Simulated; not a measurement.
# Charge state 0 of W_Al in AlN (P6_3mc), part 2 of 2

How does the lattice of AlN (P6_3mc) respond to W_Al at charge 0, and which states lie at the filling edge? The model is a cell of 72 host atoms with 1 Al taken out and 1 W put in.

Plane-wave PAW DFT, r2SCAN; relaxation and single points of a defect supercell.

So far: Set-up; Geometry, r2SCAN.

## Step 2: Geometry, r2SCAN (continued)

Level of this step: plane-wave PAW DFT, r2SCAN; relaxation of all atoms of a defect supercell; PAW set soft_1.

The steps of the relaxation:

```
step  energy less that of the first step (eV)  largest force component (eV/Å)
   1                                   0.0000                          6.3532
   2                                  -2.7846                          1.8779
   3                                  -3.3790                          0.7480
   4                                  -3.5267                          0.2743
   5                                  -3.5212                          0.5002
   6                                  -3.5395                          0.0560
   7                                  -3.5400                          0.0189
```

Relaxation step 5 was tried and not accepted.

The atoms that moved most (Å, from the sites as typed, ahead of the random displacement, the mean shift of all atoms taken out):

| atom | dx | dy | dz | length |
| --- | --- | --- | --- | --- |
| W34 | -0.006 | -0.193 | 0.021 | 0.194 |
| N11 | -0.164 | -0.040 | -0.094 | 0.193 |
| N35 | 0.157 | -0.037 | -0.095 | 0.188 |
| N40 | 0.000 | 0.025 | 0.137 | 0.140 |
| N43 | 0.004 | 0.095 | -0.015 | 0.097 |
| Al9 | -0.039 | -0.008 | -0.072 | 0.082 |
| Al33 | 0.040 | -0.009 | -0.071 | 0.082 |
| Al10 | -0.050 | 0.020 | -0.001 | 0.054 |

The largest force component ends at 0.0189 eV/Å, within the tolerance of 0.02 eV/Å. The energy fell by 3.54 eV, counted from the randomly displaced start.

Neighbours of W34 at the end:

| atom | distance (Å) |
| --- | --- |
| N11 | 1.994 |
| N35 | 1.999 |
| N40 | 2.028 |
| N43 | 2.174 |
| Al2 | 2.907 |
| Al26 | 2.913 |
| Al13 | 3.038 |
| Al37 | 3.041 |
| N36 | 3.074 |

## Step 3: Single point on the relaxed structure

Defect states can disperse in a cell of this size, so the energy is taken again at a 2×2×2 shifted mesh, on the relaxed structure. This run also reports how far each state near the gap is spread, and the spin density at the nuclei.

The sampling is now a 2×2×2 shifted mesh.

Input file q0_M3.point/input.yaml:

```yaml
crystal:
  checkpoint: "../q0_M3.relax.run"
  host: checkpoint
basis:
  ecutwfc: 500
  xc_grid: 2
hamiltonian:
  xc: r2scan
  pseudopotentials: { kind: paw, paw: { folder: soft_1 } }
kpoints:
  mp_grid: { grid: [2, 2, 2], shift: [0.5, 0.5, 0.5] }
magnetization:
  spin_polarized: true
  initial_magnetization: 3
  spin_locking: { lock_magnetization: hard }
scf:
  occupations: { method: fermi_dirac, width: 0.01 }
  max_iter: 60
output:
  forces: true
  eigenvalues: true
  charged_corrections:
    epsilon: [4.49, 4.49, 4.72]
    static_epsilon: [8.15, 8.15, 9.65]
    defect_position: [0.444444, 0.555556, 0.499602]
  eigenstates: { localisation: true }
  populations: true
  efg: {}
checkpoint:
  read: "../q0_M3.relax.run"
  write: "../q0_M3.point.run"
  compress: false
  write_wavefunctions: false
  write_every: 100000
```

Run with:

```console
$ dft run input.yaml --threads 8 --pin off --max-ram 15073MiB --backend cpu --events-out ev --progress --plain --runs-dir out
```

Numbers of over 12 decimals in the logs are rounded to 6 here.

The log of the run:

```text
[...]
crystal.checkpoint: the structure is that of <dir>, a `relax` run, at its step 7: its result, under r2scan at a charge of 0 e; 72 atoms read, 1 with a starting moment; crystal.structure_sha256 for this input is
W: output.efg is read without spin–orbit coupling, which moves field gradients at and beside such atoms by some per cent and up to a factor of two; PAW files take it under magnetization.noncollinear and magnetization.spin_orbit
[...]
Crystal: 72 atoms, lattice volume = 748.907 Å³
Basis set: ecut = 500 eV, 18913 PW (Γ), exchange–correlation on 144×144×150 points (8 copies of the dense FFT grid, shifted against one another)
Bands: 223, of which v1, the nominal top of the filled ones, is band 150 counted from 1 (149 counted from 0)
Symmetry: 1 space group operations
[...]
k-points: 4 of 8 (time reversal used)
[...]
Stability of the state it starts from, as read at its close in the collinear treatment: not read, because the mixer in use, unlike msr1, does not test its closes by its own steps (another_mixer); its run was given moments
Starting moments: Σ|m| = 3 μB on 1 of 72 sites; this step starts from the density that it was given
[...]
SCF iter   9: F=-43276.625515 eV  HF=-43276.625515 eV  |F-HF|=3.11e-9  |Δ(HF+E_count)|=   4.58e-8  Δρ=1.16e-6 (↑1.07e-6 ↓1.16e-6)  dr2=2.00e-8  dr2_τ=2.60e-10  dr2_m=4.68e-10  M=3.000 μB ∫|m|=3.144 μB  ethr=3.34e-11  ⟨swp⟩=6.6  Hψ=5847  notcnv=0
SCF 1 converged in 9 iterations: F = -43276.625515 eV  dr2 = 2.00e-8
[...]
this state was not tested for a lower state beside it, because the mixer in use, unlike msr1, does not test its closes by its own steps (another_mixer; see scf.mixing.algorithm and scf.lower_state_search)
SCF converged after 9 iterations
Magnetization: 3.0000 μB (151.0000 up, 148.0000 down)
Absolute magnetization: 3.1488 μB (∫|ρ↑−ρ↓|, with the PAW one-centre terms)
[...]
Per-site moments (μB) at R_I (Å): [(0.000309631, 0.777449), (0.00870344, 0.779112), (0.031652, 0.769980), [... 69 left out ...]
Free energy (F): -43276.625515 eV
[...]
Internal energy: -43276.625515 eV  (E = F + TS)
E sigma→0 (E₀):  -43276.625515 eV
Fermi energy:    10.888336 (↑ 10.888336, ↓ 9.415035) eV
[...]
--- Forces (eV/Å), atoms counted from 1 ---
  atom   1  Al     0.02244713    -0.01912213    -0.01503213
  atom   2  Al     0.02146316     0.00718330    -0.00288056
  [... 8 atoms left out ...]
  atom  11  N      0.01452650     0.00142075    -0.00668475
  [... 14 atoms left out ...]
  atom  26  Al    -0.03879708     0.01192180    -0.00802126
  [... 7 atoms left out ...]
  atom  34  W      0.08088853    -0.04740021    -0.01061520
  atom  35  N     -0.02142334     0.01842437     0.05127194
  atom  36  N     -0.04356631     0.02057304     0.02876356
  atom  37  Al     0.03993901    -0.03520146    -0.01567641
  [... 2 atoms left out ...]
  atom  40  N     -0.02627768     0.01610654    -0.02517136
  atom  41  Al     0.02261477    -0.01197388    -0.02639040
  [... 1 atom left out ...]
  atom  43  N     -0.04857665    -0.00942413    -0.01240432
  [... 29 atoms left out ...]
  max |Σ_I F_I| component: 5.94e-3 eV/Å
--- PAW observables at the nuclei: V_zz in 10²¹ V/m², potentials from the cell's mean, atoms counted from 1 ---
  [... 2 lines on atoms farther from the defect left out ...]
  atom   2  Al V_zz =    -0.762783   η = 0.2740   by run symmetry: allowed
            electrostatic potential = -1231.302116 V   contact ρ = 10107.817753 e/Å³   contact ρ_s (e/Å³): all electrons +0.067585, valence +0.066182
  [... 16 lines on atoms farther from the defect left out ...]
  atom  11  N  V_zz =    -1.168047   η = 0.2009   by run symmetry: allowed
[...]
atom  26  Al V_zz =    -0.737467   η = 0.2603   by run symmetry: allowed
[...]
atom  34  W  V_zz =   -30.368312   η = 0.4306   by run symmetry: allowed
[...]
atom  35  N  V_zz =    -1.174802   η = 0.2856   by run symmetry: allowed
[...]
atom  36  N  V_zz =    +0.587507   η = 0.3252   by run symmetry: allowed
[...]
atom  37  Al V_zz =    +0.786061   η = 0.5191   by run symmetry: allowed
[...]
atom  40  N  V_zz =    -1.148355   η = 0.3888   by run symmetry: allowed
[...]
atom  41  Al V_zz =    -0.304948   η = 0.7125   by run symmetry: allowed
[...]
atom  43  N  V_zz =    -0.327862   η = 0.8814   by run symmetry: allowed
[...]
--- Band table (eV; the first three rows and the last of 8) ---
[...]
[... further k-points left out ...]
--- Löwdin populations: 72 sites ---
  site symbol       q [e]    m [muB]
     0     Al      1.8600     0.0015
     1     Al      1.9306     0.0854
  [... 8 atoms left out ...]
    10      N      5.9360     0.0607
  [... 14 atoms left out ...]
    25     Al      1.9295     0.0835
  [... 7 atoms left out ...]
    33      W     12.8759     2.1520
    34      N      5.9368     0.0604
    35      N      6.0615    -0.0021
    36     Al      1.8844     0.0126
  [... 2 atoms left out ...]
    39      N      5.9425     0.0427
    40     Al      1.8820     0.0067
  [... 1 atom left out ...]
    42      N      6.0399     0.1403
  [... 29 atoms left out ...]
  spilling = 0.008354 (of n_electrons = 299.000000)
```

Elapsed: 1.8 min, on 8 threads of Arm Neoverse V1, shared host; peak memory 7.5 GiB.

Under r2SCAN at a 2×2×2 shifted mesh the largest force component on this structure is 0.08 eV/Å.

States next to the filling edge at the first k-point, on the run's own zero (eigenstates.tsv). The participation number counts the atoms that a state is spread over, of 72; bands count from 0.

| spin | band | energy (eV) | occupation | participation | largest share on | share |
| --- | --- | --- | --- | --- | --- | --- |
| down | 142 | 6.614 | 1.00 | 39.6 | N15 | 0.05 |
| down | 143 | 6.674 | 1.00 | 33.8 | N51 | 0.08 |
| down | 144 | 6.789 | 1.00 | 43.2 | N27 | 0.04 |
| down | 145 | 6.826 | 1.00 | 35.5 | N36 | 0.07 |
| down | 146 | 6.870 | 1.00 | 40.3 | N19 | 0.04 |
| down | 147 | 6.976 | 1.00 | 40.4 | N51 | 0.05 |
| down | 148 | 11.858 | 0.00 | 4.8 | W34 | 0.43 |
| down | 149 | 11.906 | 0.00 | 3.7 | W34 | 0.50 |
| down | 150 | 12.000 | 0.00 | 3.0 | W34 | 0.56 |
| down | 151 | 12.272 | 0.00 | 5.2 | W34 | 0.41 |
| down | 152 | 12.360 | 0.00 | 6.2 | W34 | 0.38 |
| up | 145 | 6.791 | 1.00 | 37.3 | N36 | 0.07 |
| up | 146 | 6.854 | 1.00 | 39.7 | N27 | 0.04 |
| up | 147 | 6.954 | 1.00 | 39.6 | N51 | 0.05 |
| up | 148 | 9.726 | 1.00 | 2.7 | W34 | 0.60 |
| up | 149 | 9.867 | 1.00 | 2.8 | W34 | 0.58 |
| up | 150 | 10.303 | 1.00 | 5.6 | W34 | 0.38 |
| up | 151 | 11.409 | 0.00 | 4.9 | W34 | 0.42 |
| up | 152 | 11.873 | 0.00 | 5.1 | W34 | 0.42 |
| up | 153 | 13.181 | 0.00 | 62.8 | N16 | 0.03 |
| up | 154 | 13.245 | 0.00 | 64.1 | N67 | 0.03 |
| up | 155 | 13.309 | 0.00 | 61.9 | Al70 | 0.03 |

Under r2SCAN at the first k-point of a 2×2×2 shifted mesh, the highest filled state is spin up, spread over 6 of 72 atoms, and the lowest empty one, 1.11 eV above it, is spin up, spread over 5 of 72 atoms.

Löwdin populations of the atoms near the centre, and their excess over far atoms of the same element, which can also hold differences between inequivalent host sites (the log counts sites from 0):

| atom | distance from the centre (Å) | electrons | excess |
| --- | --- | --- | --- |
| W34 | 0.19 | 12.876 | - |
| N43 | 1.99 | 6.040 | -0.031 |
| N40 | 2.03 | 5.942 | -0.128 |
| N35 | 2.07 | 5.937 | -0.134 |
| N11 | 2.07 | 5.936 | -0.135 |
| N36 | 3.05 | 6.061 | -0.009 |
| Al2 | 3.07 | 1.931 | 0.067 |
| Al26 | 3.08 | 1.930 | 0.066 |

The largest moments in the atoms' spheres: W34 0.97, N43 0.09, N11 0.06, N35 0.06, N40 0.04, N3 0.03 μB.

Isotropic hyperfine couplings from the contact spin densities (Fermi contact term with core polarisation, no dipolar part), the largest:

```csv
atom,isotope,distance from the centre (Å),contact spin density (e/Å³),A (MHz)
W34,183W,0.19,2.23,20.8
Al45,27Al,3.11,0.248,14.3
Al58,27Al,3.16,0.215,12.4
Al10,27Al,3.15,0.214,12.3
N43,14N,1.99,0.626,10.0
Al33,27Al,3.15,0.166,9.5
Al9,27Al,3.15,0.163,9.4
Al41,27Al,3.08,0.129,7.4
Al66,27Al,3.13,0.123,7.1
Al42,27Al,3.13,0.120,6.9
```

From the caveats of place-levels on the r2SCAN run of this state at a 2×2×2 shifted mesh, each cut to its opening words:

- charge 0 (3 μB): its displacements don't fall off away from the defect: farther atoms stand 0.013 Å off the host's places
- charge 0 (3 μB): flagged: stability check not made

## Step 4: Results

| Item | Value |
| --- | --- |
| charge | 0 |
| total moment | 3.00 μB, locked in the input |
| energy gained in the first finished relaxation of this state as set up | 3.54 eV, from the randomly displaced start |
| largest displacement from the ideal sites | 0.19 Å |
| neighbours of W34 | N 1.99, N 2.00, N 2.03, N 2.17, Al 2.91, Al 2.91 Å |
| move of W34 off its site | 0.19 Å |
| highest filled state at the first k-point | spin up, spread over 6 of 72 atoms |
| lowest empty state at the first k-point | 1.11 eV above it, spin up, spread over 5 of 72 atoms |
| largest contact hyperfine coupling | 21 MHz (183W, W34) |

What this shows: At charge 0 the cell relaxes by 3.54 eV from its start (a figure that depends in part on that start) in its first finished relaxation; after the last one (r2SCAN) atoms stand up to 0.19 Å from the ideal sites; at the first k-point the highest filled state is spread over 6 of 72 atoms and the lowest empty one lies 1.11 eV above it. place-levels (r2SCAN) holds charge 0 at 3 μB (lowest) and 1 μB (0.09 eV over the lowest), and puts (+1/0) at 3.50 eV and (0/−1) at 4.06 eV above the valence top, with a gap of 4.88 eV. The energy fell by 3.540 eV from the randomly displaced start; against the sites as typed, W34 ends farthest off, by 0.19 Å, once the mean shift is taken out. Limits: r2SCAN makes the gap too small and tends to spread out bound carriers; spin–orbit coupling, which can matter with heavy atoms, is left out.

[Logs are printed without paths, hosts, clocks, repeated set-up lines and the standing remarks that a program may print on its own settings, such as how far it seeks lower states.]

[Hosts, paths, dates, database ids (printed as entryN), source tags and the programs' standing remarks are cut or masked in the printed files.]

[A defect's name tells the site on which it was built; relaxed atoms can leave that site.]

[For some hosts the program warned that the k-mesh of the response run may be too coarse for force constants and the static dielectric constant; such warnings are not shown here.]
